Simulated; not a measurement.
# AlPO4 (P3_121): the host for defect calculations

Aim: the runs on the perfect crystal AlPO4 (P3_121) that a defect calculation needs first.

Method: plane-wave PAW DFT, LDA; single point of the host's primitive cell on a dense mesh, in the first sound run; inputs show where later runs differ.

## (1) The structure

The structure is trigonal, space group P3_121 (No. 152). The conventional cell has a = 4.886 Å, b = 4.886 Å, c = 10.848 Å, α = 90.00°, β = 90.00°, γ = 120.00°. Nearest to Al lie 4 O at 1.73 to 1.74 Å. P has 4 O at 1.53 Å nearest. Nearest to O lie 1 P at 1.53 Å and 1 Al at 1.74 Å. Nearest to O lie 1 P at 1.53 Å and 1 Al at 1.73 Å. Farther neighbours and most contacts between anions are not listed.

## (2) Primitive cell on a dense mesh

A dense mesh gives the host's converged energy, against which the supercell's sampling is tested.

Contents of dense/input.yaml:

```yaml
crystal:
  lattice:
    - [4.8855066496, 2.85e-08, 0.0]
    - [-2.4427533495, 4.2309728546, 0.0]
    - [0.0, 0.0, 10.8476366145]
  atoms:
    - { symbol: Al, position: [0.4614572625, 0.0, 0.3333333333] }
    - { symbol: Al, position: [0.0, 0.4614572625, 0.6666666667] }
    - { symbol: Al, position: [0.5385427375, 0.5385427375, 0.0] }
    - { symbol: P, position: [0.4605629461, 0.0, 0.8333333333] }
    - { symbol: P, position: [0.0, 0.4605629461, 0.1666666667] }
    - { symbol: P, position: [0.5394370539, 0.5394370539, 0.5] }
    - { symbol: O, position: [0.2663205625, 0.4109556809, 0.1197085146] }
    - { symbol: O, position: [0.5890443191, 0.8553648816, 0.4530418479] }
    - { symbol: O, position: [0.1446351184, 0.7336794375, 0.7863751813] }
    - { symbol: O, position: [0.8553648816, 0.5890443191, 0.5469581521] }
    - { symbol: O, position: [0.7336794375, 0.1446351184, 0.2136248187] }
    - { symbol: O, position: [0.4109556809, 0.2663205625, 0.8802914854] }
    - { symbol: O, position: [0.4149921099, 0.3010531199, 0.3942738334] }
    - { symbol: O, position: [0.6989468801, 0.11393899, 0.7276071667] }
    - { symbol: O, position: [0.88606101, 0.5850078901, 0.0609405] }
    - { symbol: O, position: [0.11393899, 0.6989468801, 0.2723928333] }
    - { symbol: O, position: [0.5850078901, 0.88606101, 0.9390595] }
    - { symbol: O, position: [0.3010531199, 0.4149921099, 0.6057261666] }
basis:
  ecutwfc: 420
  xc_grid: 2
hamiltonian:
  xc: lda
kpoints:
  mp_grid: { grid: [7, 7, 3] }
scf:
  occupations: { method: fermi_dirac, width: 0.01 }
  max_iter: 80
```

The run is started by

```
$ dft run input.yaml --threads 4 --pin off --max-ram 15073MiB --backend cpu --events-out ev --progress --plain --runs-dir out
```

Numbers of over 12 decimals in the logs are rounded to 6 here.

What it wrote:

```text
Engine: dft, aarch64-unknown-linux-gnu
Pseudopotentials: kind: paw
Pseudopotential: Al, paw, valence charge 3, recommended cutoff 420 eV (normal), Al.paw
Pseudopotential: P, paw, valence charge 5, recommended cutoff 420 eV (normal), P.paw
Pseudopotential: O, paw, valence charge 6, recommended cutoff 420 eV (normal), O.paw
Functional definition: SPW92
  exchange = slater_x
  correlation = pw_c
Crystal: 18 atoms, lattice volume = 224.225 Å³
Basis set: ecut = 420 eV, 4375 PW (Γ), exchange–correlation on 72×72×150 points (8 copies of the dense FFT grid, shifted against one another)
Bands: 66, of which v1, the nominal top of the filled ones, is band 48 counted from 1 (47 counted from 0)
Symmetry: 6 space group operations
Space group: P3121 (ITA 152), of the structure as read, at distance tolerance 6.1e-5 Å
k-points: 20 of 147 (time reversal used)
Non-local potential: Al, projectors of the file, l = 0: 2, l = 1: 2, l = 2: 1
Non-local potential: P, projectors of the file, l = 0: 2, l = 1: 2, l = 2: 2
Non-local potential: O, projectors of the file, l = 0: 2, l = 1: 2, l = 2: 1
PAW form: soft (Blöchl's): semilocal exchange-correlation on the pseudo side does not see the compensation charge
PAW frozen core: Al, regenerated for the run's functional, and the local potential with it (the file was generated under x = pbe(κ = 0.804, μ = 0.219515), c = pbe(β = 0.066725))
PAW frozen core: P, regenerated for the run's functional, and the local potential with it (the file was generated under x = pbe(κ = 0.804, μ = 0.219515), c = pbe(β = 0.066725))
PAW frozen core: O, regenerated for the run's functional, and the local potential with it (the file was generated under x = pbe(κ = 0.804, μ = 0.219515), c = pbe(β = 0.066725))
PAW one-centre angular grid: Al, 110 points (default); XC on 64 Gauss nodes
PAW one-centre angular grid: P, 110 points (default); XC on 64 Gauss nodes
PAW one-centre angular grid: O, 110 points (default); XC on 64 Gauss nodes
Initial density: superposition of atomic densities (neutral atoms: chi_scale 0, normalization atom), corrected by the library's trained network
Initial wavefunctions: pseudopotential atomic-orbital guess
Functional: x = slater, c = lda
SCF iter   1: F=—  HF=-10397.995404 eV  |F-HF|=—  |Δ(HF+E_count)|=         —  Δρ=1.34e-2  dr2=3.64e-1  ethr=1.77e-3  ⟨swp⟩=8.2  Hψ=7155  notcnv=0  defer=136
preconditioner: auto → Resta (q_TF=auto, 2.369 Å⁻¹)  ε∞=3.1  [insulator: Δε(μ)=5.630 eV  Ē_g=16.644 eV  σ=0.010 eV  W_gap=1.00  n_scr=50 (ndim 8)  ℏωp=24.3 eV  f_vac=0.106  D(μ)=0.00/eV (n_scr^D=0)  ε∞_Penn≈3.1]
SCF iter   2: F=—  HF=-10397.890417 eV  |F-HF|=—  |Δ(HF+E_count)|=   1.05e-1  Δρ=3.61e-3  dr2=1.57e-2  ethr=3.79e-4  ⟨swp⟩=3.0  Hψ=2502  notcnv=0  defer=210
SCF iter   3: F=—  HF=-10397.886611 eV  |F-HF|=—  |Δ(HF+E_count)|=   3.81e-3  Δρ=1.70e-3  dr2=4.90e-3  ethr=1.64e-5  ⟨swp⟩=3.6  Hψ=2121  notcnv=0  defer=30
automatic band count: iteration 3 solves 57 bands in place of 66: the levels show a gap, and the empty bands left out lie too high to hold charge; the band table lists the bands solved (type scf.n_extra_bands for more)
SCF iter   4: F=—  HF=-10397.885310 eV  |F-HF|=—  |Δ(HF+E_count)|=   1.30e-3  Δρ=2.14e-4  dr2=9.47e-5  ethr=5.10e-6  ⟨swp⟩=4.1  Hψ=2129  notcnv=0  defer=30
SCF iter   5: F=—  HF=-10397.885088 eV  |F-HF|=—  |Δ(HF+E_count)|=   2.21e-4  Δρ=9.73e-5  dr2=1.81e-5  ethr=9.87e-8  ⟨swp⟩=2.1  Hψ=1770  notcnv=0  defer=30
SCF iter   6: F=—  HF=-10397.885091 eV  |F-HF|=—  |Δ(HF+E_count)|=   2.28e-6  Δρ=6.09e-5  dr2=6.36e-6  ethr=1.88e-8  ⟨swp⟩=2.5  Hψ=2159  notcnv=0  defer=30
SCF iter   7: F=-10397.885090 eV  HF=-10397.885090 eV  |F-HF|=2.84e-8  |Δ(HF+E_count)|=   9.32e-7  Δρ=9.61e-6  dr2=1.96e-7  ethr=2.34e-10  ⟨swp⟩=2.9  Hψ=3866  notcnv=0
SCF 1 converged in 7 iterations: F = -10397.885090 eV  dr2 = 1.96e-7
  greatest PAW one-centre occupation: 0.860 electrons in one spin orbital (limit 2), on the O atom at site 11 (counted from 0), in its partial waves of l = 0
SCF converged after 7 iterations
Free energy (F): -10397.885090 eV
Harris-Foulkes:  -10397.885090 eV  (|F-HF|=2.84e-8)
Internal energy: -10397.885090 eV  (E = F + TS)
E sigma→0 (E₀):  -10397.885090 eV
Fermi energy:    5.137888 eV
--- Per-component energies (eV) ---
  E_band       = -448.061987
  E_kinetic    = 2444.285746
  E_local      = -6039.441158  (includes V_loc(G=0)·N_el)
  E_nonlocal   = 729.791960
  E_hartree    = 2155.477713
  E_xc         = -1179.663715
  E_vxc        = -1399.964724  (∫ρ·V_xc dr)
  E_paw        = -4728.956712  (= ΣΔE_a)
  E_vpaw       = -493.725702  (= ΣTr[D̂ρ^β])
  E_aug_tail   = 0.031055  (compensation charges beyond the density's cutoff)
  E_ewald      = -3781.092241
  E_core_change = 1.682262  (= ΣΔE_core)
  E_smearing   = -0.000000  (= −TS)
  E_closure    = 0.000000  (closes the sum)
  Σ components = -10397.885090   (vs F -10397.885090, Δ=0.00e0)
```

Wall time 5.3 s (4 threads of Arm Neoverse V2, shared host); peak memory 0.67 GiB.

In the SCF lines HF is the Harris–Foulkes energy and dr2 the Hartree energy of the density residual, in eV; the loop may stop once dr2 is under the threshold and the program's other checks hold. Hψ counts applications of the Hamiltonian.

## (3) Self-consistent run

This step: plane-wave PAW DFT, LDA; single point of the defect-free supercell, a test of its k-points.

System of this step: AlPO4 (P3_121). The cell holds 216 atoms: 36 Al, 36 P and 144 O. Cell: a = 14.657 Å, b = 16.924 Å, c = 10.848 Å, α = 90.0°, β = 90.0°, γ = 90.0°.

Contents of pristine.sampling/input.yaml:

```yaml
crystal:
  lattice:
    - [14.6565199487, 8.56e-08, 0.0]
    - [-9.89e-08, 16.9238914756, 0.0]
    - [0.0, 0.0, 10.8476366145]
  atoms:
    - { symbol: Al, position: [0.1538190875, 0.0, 0.3333333333] }
    - { symbol: Al, position: [0.3204857542, 0.25, 0.3333333333] }
    - { symbol: Al, position: [0.0897571229, 0.3653643156, 0.6666666667] }
    - { symbol: Al, position: [0.2564237896, 0.1153643156, 0.6666666667] }
    - { symbol: Al, position: [0.0897571229, 0.1346356844, 0.0] }
    - { symbol: Al, position: [0.2564237896, 0.3846356844, 0.0] }
    - { symbol: P, position: [0.153520982, 0.0, 0.8333333333] }
    - { symbol: P, position: [0.3201876487, 0.25, 0.8333333333] }
    - { symbol: P, position: [0.0899061757, 0.3651407365, 0.1666666667] }
    - { symbol: P, position: [0.2565728423, 0.1151407365, 0.1666666667] }
    - { symbol: P, position: [0.0899061757, 0.1348592635, 0.5] }
    - { symbol: P, position: [0.2565728423, 0.3848592635, 0.5] }
    - { symbol: O, position: [0.0202809073, 0.1027389202, 0.1197085146] }
    - { symbol: O, position: [0.186947574, 0.3527389202, 0.1197085146] }
    - { symbol: O, position: [0.0537872928, 0.2138412204, 0.4530418479] }
    - { symbol: O, position: [0.2204539594, 0.4638412204, 0.4530418479] }
    - { symbol: O, position: [0.0925984666, 0.4334198594, 0.7863751813] }
    - { symbol: O, position: [0.2592651332, 0.1834198594, 0.7863751813] }
    - { symbol: O, position: [0.0202809073, 0.3972610798, 0.5469581521] }
    - { symbol: O, position: [0.186947574, 0.1472610798, 0.5469581521] }
    - { symbol: O, position: [0.0537872928, 0.2861587796, 0.2136248187] }
    - { symbol: O, position: [0.2204539594, 0.0361587796, 0.2136248187] }
    - { symbol: O, position: [0.0925984666, 0.0665801406, 0.8802914854] }
    - { symbol: O, position: [0.2592651332, 0.3165801406, 0.8802914854] }
    - { symbol: O, position: [0.0881551833, 0.07526328, 0.3942738334] }
    - { symbol: O, position: [0.25482185, 0.32526328, 0.3942738334] }
    - { symbol: O, position: [0.047325795, 0.2784847475, 0.7276071667] }
    - { symbol: O, position: [0.2139924617, 0.0284847475, 0.7276071667] }
    - { symbol: O, position: [0.0311856883, 0.3962519725, 0.0609405] }
    - { symbol: O, position: [0.197852355, 0.1462519725, 0.0609405] }
[... 180 atom lines left out ...]
    - { symbol: O, position: [0.75482185, 0.92473672, 0.2723928333] }
    - { symbol: O, position: [0.9214885167, 0.67473672, 0.2723928333] }
    - { symbol: O, position: [0.7139924617, 0.7215152525, 0.9390595] }
    - { symbol: O, position: [0.8806591284, 0.9715152525, 0.9390595] }
    - { symbol: O, position: [0.697852355, 0.6037480275, 0.6057261666] }
    - { symbol: O, position: [0.8645190217, 0.8537480275, 0.6057261666] }
basis:
  ecutwfc: 420
  xc_grid: 2
hamiltonian:
  xc: lda
kpoints:
  mp_grid: { grid: [1, 1, 1] }
scf:
  occupations: { method: fermi_dirac, width: 0.01 }
  max_iter: 80
```

What it wrote:

```text
[...]
Crystal: 216 atoms, lattice volume = 2690.706 Å³
Basis set: ecut = 420 eV, 52641 PW (Γ), exchange–correlation on 200×240×150 points (8 copies of the dense FFT grid, shifted against one another)
Bands: 792, of which v1, the nominal top of the filled ones, is band 576 counted from 1 (575 counted from 0)
Symmetry: 24 space group operations
[...]
k-points: 1
[...]
SCF iter   1: F=—  HF=-124775.966313 eV  |F-HF|=—  |Δ(HF+E_count)|=         —  Δρ=1.33e-2  dr2=4.33e0  ethr=1.77e-3  ⟨swp⟩=6.0  Hψ=3828  notcnv=0  defer=188
[...]
SCF iter   8: F=-124774.640454 eV  HF=-124774.640454 eV  |F-HF|=7.10e-9  |Δ(HF+E_count)|=   5.42e-7  Δρ=1.30e-6  dr2=3.61e-8  ethr=8.68e-11  ⟨swp⟩=3.0  Hψ=1593  notcnv=0
SCF 1 converged in 8 iterations: F = -124774.640454 eV  dr2 = 3.61e-8
[...]
SCF converged after 8 iterations
Free energy (F): -124774.640454 eV
[...]
Internal energy: -124774.640454 eV  (E = F + TS)
E sigma→0 (E₀):  -124774.640454 eV
Fermi energy:    5.133365 eV
[...]
```

Elapsed: 45 s, on 4 threads; peak memory 4.4 GiB; 2.9 min of CPU time.

Numbers from this step:

```
energy over dense mesh : -8.97e-5 eV/atom
```

(Continued in part 2 of 3.)

[Logs are printed without paths, hosts, clocks, repeated set-up lines and the standing remarks that a program may print on its own settings, such as how far it seeks lower states.]

[Hosts, paths, dates, database ids (printed as entryN), source tags and the programs' standing remarks are cut or masked in the printed files.]

[Runs of the host that timed out are not shown.]

[For some hosts the program warned that the k-mesh of the response run may be too coarse for force constants and the static dielectric constant; such warnings are not always shown.]
